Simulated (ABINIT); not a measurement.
# Beyond one shot: GaAs (F-43m), part 3 of 3

Aim: iterate the self-energy on GaAs (F-43m) and follow the gap from cycle to cycle.

ABINIT 10.8.3; PBE and many-body steps on it, plane waves. Known limits of the many-body steps: not at the basis limit; mesh may overstate the screening; screening runs away on this mesh; no spin-orbit coupling; coarse k mesh.

So far. Step 11 (QSGW, cycle 3): Against the cycle before, the gap moves by +0.017 eV.

## 14. QSGW, cycle 4

This step: QSGW on PBE, plane waves, norm-conserving pseudopotentials.

run.abi reads:

```
acell 3*1.0 Angstrom
rprim 
  0.000000000000 2.826850000000 2.826850000000
  2.826850000000 0.000000000000 2.826850000000
  2.826850000000 2.826850000000 0.000000000000
ntypat 2
znucl 31 33
natom 2
typat 1 2
xred 
  0.000000000000 0.000000000000 0.000000000000
  0.250000000000 0.250000000000 0.250000000000
pp_dirpath "pseudos"
pseudos "Ga.upf, As.upf"
ecut 45
ngkpt 4 4 4
nshiftk 1
shiftk 0 0 0
kptopt 1
chksymbreak 0
istwfk *1
occopt 1
irdwfk 1
optdriver 4
nband 56
gwcalctyp 28
ecutsigx 45
symsigma 0
nkptgw 8
kptgw 
  0.0000000000 0.0000000000 0.0000000000
  0.2500000000 0.0000000000 0.0000000000
  0.5000000000 0.0000000000 0.0000000000
  0.2500000000 0.2500000000 0.0000000000
  0.5000000000 0.2500000000 0.0000000000
  -0.2500000000 0.2500000000 0.0000000000
  0.5000000000 0.5000000000 0.0000000000
  -0.2500000000 0.5000000000 0.2500000000
bdgw 
  20 32
  20 32
  20 32
  20 32
  20 32
  20 32
  20 32
  20 32
ecuteps 4
irdscr 1
ppmodel 1
irdqps 1
rhoqpmix 0.3
indata_prefix "in"
outdata_prefix "out"
tmpdata_prefix "tmp"
```

Run with:

```sh
OMP_NUM_THREADS=1 mpirun -n 4 abinit run.abi > log
```

Numbers of over 12 decimals in the logs are rounded to 6 here.

The log of the run:

```text
.Version 10.8.3 of ABINIT. v10.8.2 released Aug 2026.

 Symmetries : space group F-4 3 m (#216); Bravais cF (face-center cubic)
[... echo of the input left out ...]
== DATASET  1 ==================================================================
-   mpi_nproc: 4, omp_nthreads: 1 (-1 if OMP is not activated)

--- !DatasetInfo
iteration_state: {dtset: 1, }
dimensions: {natom: 2, nkpt: 8, mband: 56, nsppol: 1, nspinor: 1, nspden: 1, mpw: 4477, }
cutoff_energies: {ecut:  45.0, pawecutdg:  -1.0, }
[...]
.  kptgw no:  3; Maximum DeltaE = (  -0.005  -0.000) for band index: 10
[...]
.  kptgw no:  7; Maximum DeltaE = (  -0.017  -0.002) for band index:  7
.  kptgw no:  8; Maximum DeltaE = (  -0.047  -0.003) for band index: 13

== END DATASET(S) ==============================================================
================================================================================

 -outvars: echo values of variables after computation  --------
           etotal      0.0000000000E+00
            nband          56
             nkpt           8
          spgroup         216
 [... the other variables as echoed above ...]

 Calculation completed.
```

It took 80 s on 4 MPI ranks of Arm Neoverse V2, shared host; peak memory 1.4 GiB.

This step gave:

```yaml
quasiparticle_gap_on_the_mesh: 1.343 eV
gap_of_the_density_functional_on_the_mesh: 0.5078 eV
k_of_the_valence_top: 0, 0, 0
k_of_the_conduction_bottom: 0, 0, 0
least_direct_quasiparticle_gap_on_the_computed_points: 1.343 eV
```

Against the cycle before, the gap moves by +0.008 eV.

## 15. Screening, 4×4×4 mesh, 56 bands, screening to 108.8 eV

This step: RPA screening on PBE, plane waves, norm-conserving pseudopotentials.

run.abi reads:

```
acell 3*1.0 Angstrom
rprim 
  0.000000000000 2.826850000000 2.826850000000
  2.826850000000 0.000000000000 2.826850000000
  2.826850000000 2.826850000000 0.000000000000
ntypat 2
znucl 31 33
natom 2
typat 1 2
xred 
  0.000000000000 0.000000000000 0.000000000000
  0.250000000000 0.250000000000 0.250000000000
pp_dirpath "pseudos"
pseudos "Ga.upf, As.upf"
ecut 45
ngkpt 4 4 4
nshiftk 1
shiftk 0 0 0
kptopt 1
chksymbreak 0
istwfk *1
occopt 1
irdwfk 1
optdriver 3
nband 56
ecuteps 4
inclvkb 2
awtr 1
symchi 1
gwcalctyp 28
mbpt_sciss 0.723 eV
nqptdm 1
qptdm 
  0 0 0
indata_prefix "in"
outdata_prefix "out"
tmpdata_prefix "tmp"
```

The log of the run:

```text
.Version 10.8.3 of ABINIT. v10.8.2 released Aug 2026.

 Symmetries : space group F-4 3 m (#216); Bravais cF (face-center cubic)
[... echo of the input left out ...]
== DATASET  1 ==================================================================
-   mpi_nproc: 4, omp_nthreads: 1 (-1 if OMP is not activated)

--- !DatasetInfo
iteration_state: {dtset: 1, }
dimensions: {natom: 2, nkpt: 8, mband: 56, nsppol: 1, nspinor: 1, nspden: 1, mpw: 4477, }
cutoff_energies: {ecut:  45.0, pawecutdg:  -1.0, }
[...]
[... chi0 elements left out ...]
 For q-point:  0.000010 0.000020 0.000030
  dielectric constant =  68.3133
  dielectric constant without local fields =  71.3793

  Average fulfillment of the sum rule on Im[epsilon] for q-point    1 :     20.97  [%]
[... wings left out ...]
== END DATASET(S) ==============================================================
================================================================================

 -outvars: echo values of variables after computation  --------
           etotal      0.0000000000E+00
            nband          56
             nkpt           8
          spgroup         216
 [... the other variables as echoed above ...]

 Calculation completed.
```

Elapsed: 4.9 s, on 4 MPI ranks; peak memory 0.65 GiB; 19 s of CPU time.

This step gave:

```yaml
eps_infinity_with_local_fields_on_this_mesh_along_the_program_s_q_direction: 68.31
the_same_without_local_fields: 71.38
plasma_frequency: 36.65 eV
plane_waves_in_the_screening_matrix: 113
```

This screening uses the functional's bands under a rigid shift, the mean opening of the cycle before.

## 16. Screening, 4×4×4 mesh, 56 bands, screening to 108.8 eV

This step: RPA screening on PBE from quasiparticle energies and orbitals, plane waves, norm-conserving pseudopotentials.

Edit run.abi of step 15 so:

```diff
@@ -29,7 +29,13 @@
 symchi 1
+irdqps 1
 gwcalctyp 28
-mbpt_sciss 0.723 eV
-nqptdm 1
+nqptdm 7
 qptdm 
-  0 0 0
+  0.2500000000 0.0000000000 0.0000000000
+  0.5000000000 0.0000000000 0.0000000000
+  0.2500000000 0.2500000000 0.0000000000
+  0.5000000000 0.2500000000 0.0000000000
+  -0.2500000000 0.2500000000 0.0000000000
+  0.5000000000 0.5000000000 0.0000000000
+  -0.2500000000 0.5000000000 0.2500000000
 indata_prefix "in"
```

mrgscr.stdin reads:

```
2
merged
q0_SCR
out_SCR
1
```

Run with:

```sh
OMP_NUM_THREADS=1 mpirun -n 4 abinit run.abi > log; mrgscr < mrgscr.stdin
```

The log of the run:

```text
.Version 10.8.3 of ABINIT. v10.8.2 released Aug 2026.

 Symmetries : space group F-4 3 m (#216); Bravais cF (face-center cubic)
[... echo of the input left out ...]
== DATASET  1 ==================================================================
-   mpi_nproc: 4, omp_nthreads: 1 (-1 if OMP is not activated)

--- !DatasetInfo
iteration_state: {dtset: 1, }
dimensions: {natom: 2, nkpt: 8, mband: 56, nsppol: 1, nspinor: 1, nspden: 1, mpw: 4477, }
cutoff_energies: {ecut:  45.0, pawecutdg:  -1.0, }
[...]
q-point number  1        q = ( 0.250000, 0.000000, 0.000000) [r.l.u.]
--------------------------------------------------------------------------------
[... chi0 elements left out ...]
  Average fulfillment of the sum rule on Im[epsilon] for q-point    2 :     27.36  [%]

--------------------------------------------------------------------------------
  q-point number  2        q = ( 0.500000, 0.000000, 0.000000) [r.l.u.]
--------------------------------------------------------------------------------
[... chi0 elements left out ...]
  Average fulfillment of the sum rule on Im[epsilon] for q-point    3 :     24.62  [%]

 [... 5 further q-points ...]
```

Run time: 13 s. Hardware: 4 MPI ranks; peak memory 0.76 GiB; 50 s of CPU time.

Numbers from this step:

```
plasma frequency                    : 36.65 eV
plane waves in the screening matrix : 113
```

This screening reads the quasiparticle levels of the cycle before.

## 17. QSGW, cycle 5

This step: QSGW on PBE, plane waves, norm-conserving pseudopotentials.

Edit run.abi of step 16 so:

```diff
@@ -23,12 +23,10 @@
 irdwfk 1
-optdriver 3
+optdriver 4
 nband 56
-ecuteps 4
-inclvkb 2
-awtr 1
-symchi 1
-irdqps 1
 gwcalctyp 28
-nqptdm 7
-qptdm 
+ecutsigx 45
+symsigma 0
+nkptgw 8
+kptgw 
+  0.0000000000 0.0000000000 0.0000000000
   0.2500000000 0.0000000000 0.0000000000
@@ -40,2 +38,16 @@
   -0.2500000000 0.5000000000 0.2500000000
+bdgw 
+  20 32
+  20 32
+  20 32
+  20 32
+  20 32
+  20 32
+  20 32
+  20 32
+ecuteps 4
+irdscr 1
+ppmodel 1
+irdqps 1
+rhoqpmix 0.3
 indata_prefix "in"
```

Run with:

```sh
OMP_NUM_THREADS=1 mpirun -n 4 abinit run.abi > log
```

The log of the run:

```text
.Version 10.8.3 of ABINIT. v10.8.2 released Aug 2026.

 Symmetries : space group F-4 3 m (#216); Bravais cF (face-center cubic)
[... echo of the input left out ...]
== DATASET  1 ==================================================================
-   mpi_nproc: 4, omp_nthreads: 1 (-1 if OMP is not activated)

--- !DatasetInfo
iteration_state: {dtset: 1, }
dimensions: {natom: 2, nkpt: 8, mband: 56, nsppol: 1, nspinor: 1, nspden: 1, mpw: 4477, }
cutoff_energies: {ecut:  45.0, pawecutdg:  -1.0, }
[...]
.  kptgw no:  3; Maximum DeltaE = (  -0.003   0.000) for band index: 10
[...]
.  kptgw no:  7; Maximum DeltaE = (   0.002   0.002) for band index:  6
.  kptgw no:  8; Maximum DeltaE = (   0.014  -0.012) for band index: 13

== END DATASET(S) ==============================================================
================================================================================

 -outvars: echo values of variables after computation  --------
           etotal      0.0000000000E+00
            nband          56
             nkpt           8
          spgroup         216
 [... the other variables as echoed above ...]

 Calculation completed.
```

Elapsed: 81 s, on 4 MPI ranks; peak memory 1.4 GiB; 5.4 min of CPU time.

This step gave:

* quasiparticle gap on the mesh: 1.347 eV
* gap of the density functional on the mesh: 0.5078 eV
* k of the valence top: 0, 0, 0
* k of the conduction bottom: 0, 0, 0
* least direct quasiparticle gap on the computed points: 1.347 eV

Against the cycle before, the gap moves by +0.004 eV.

## 18. Side by side

Times are wall times on 4 MPI ranks of Arm Neoverse V2, shared host, good to a factor of about two. A run's time includes the screening step that it read.

| run | mesh | bands | screening cutoff (eV) | DFT gap (eV) | gap on the mesh (eV) | direct (eV) | ε∞ used | time |
| --- | --- | --- | --- | --- | --- | --- | --- | --- |
| G0W0 | 4×4×4 | 56 | 108.8 | 0.508 | 1.171 | 1.171 | 139.77 | 20 s |
| QSGW, cycle 1 | 4×4×4 | 56 | 108.8 | 0.508 | 1.313 | 1.313 | 139.77 | 1.7 min |
| QSGW, cycle 2 | 4×4×4 | 56 | 108.8 | 0.508 | 1.318 | 1.318 | 70.85 | 1.7 min |
| QSGW, cycle 3 | 4×4×4 | 56 | 108.8 | 0.508 | 1.335 | 1.335 | 70.09 | 1.7 min |
| QSGW, cycle 4 | 4×4×4 | 56 | 108.8 | 0.508 | 1.343 | 1.343 | 68.94 | 98 s |
| QSGW, cycle 5 | 4×4×4 | 56 | 108.8 | 0.508 | 1.347 | 1.347 | 68.31 | 98 s |

## 19. Outcome

```yaml
g0w0: 1.171 eV
qsgw_cycle_1: 1.313 eV
qsgw_cycle_2: 1.318 eV
qsgw_cycle_3: 1.335 eV
qsgw_cycle_4: 1.343 eV
qsgw_cycle_5: 1.347 eV
known_limits: not at the basis limit; mesh may overstate the screening; screening runs away on this mesh; no spin-orbit coupling; coarse k mesh
```

What this shows: Only the bands that the input lists are updated; the others, empty or deep, keep the functional's energies or take a rigid shift. QSGW ends at 1.35 eV, +0.18 eV from G0W0, after 5 cycles that took 8.1 min beside the first screening; the last moved the gap by 0.004 eV. Against experiment, by QSGW, cycle 5: the direct gap of 1.35 eV lies −0.16 eV from the measured 1.51 eV (exciton, 77 K, 2020); the direct gap of 1.35 eV lies −0.07 eV from the measured 1.418 ± 0.005 eV (direct, 300 K, 2008); the direct gap of 1.35 eV lies −0.06 eV from the measured 1.412 ± 0.01 eV (direct, 300 K, 2008); the direct gap of 1.35 eV lies −0.07 eV from the measured 1.42 eV (direct, 300 K, 2004). An exciton line or allowed optical edge lies below the quasiparticle gap by the binding energy; a forbidden edge can push the onset above it. These are gaps on the mesh, at modest bands and cutoff. The calculation has static nuclei and no excitons; a measured gap holds zero-point and thermal motion, which mostly lowers it. Bands and cutoff are finite, so the gap is not at the basis limit. The miss can reach some tenths of an eV and take either sign; the mesh is an error of its own. The 4×4×4 mesh is coarse for this cell, which bears on the long-range parts of exchange and screening. For the PBE start: The RPA ε∞ on this mesh reaches over 25; with a narrow direct gap a coarse mesh can overstate it, and the correction is then too small. For the PBE start: On this mesh the RPA ε∞ passes 90, more than nearly any semiconductor shows; a coarse mesh does this where one point with a narrow direct gap carries much weight. The screening is then too strong, and the G0W0 gap should not be taken as the material's. In the updated screening the q = 0 part is built from Kohn-Sham bands under a rigid shift, the other q from the quasiparticle levels. The many-body steps are scalar-relativistic: spin-orbit coupling is not in them.

[Paths, hosts, dates, memory and timing lines, banners, echoed tables and standing remarks are left out of the program output.]

[Logs are printed without paths, hosts, clocks, repeated set-up lines and the standing remarks that a program may print on its own settings, such as how far it seeks lower states.]

[Runs of the session that timed out or met a known fault of the program may be left out.]

[Hosts, paths, dates, database ids (printed as entryN), source tags and the programs' standing remarks are cut or masked in the printed files.]

[G0W0 gaps are taken among the corrected bands and points alone; a level outside them can change the order at an edge.]

[Where the unnamed code stands beside ABINIT at settings called matched, ABINIT's density can come from a denser mesh and the files from another edition; pairs whose starting gaps differed by over 0.03 eV were left out, so agreement reads better than it is.]
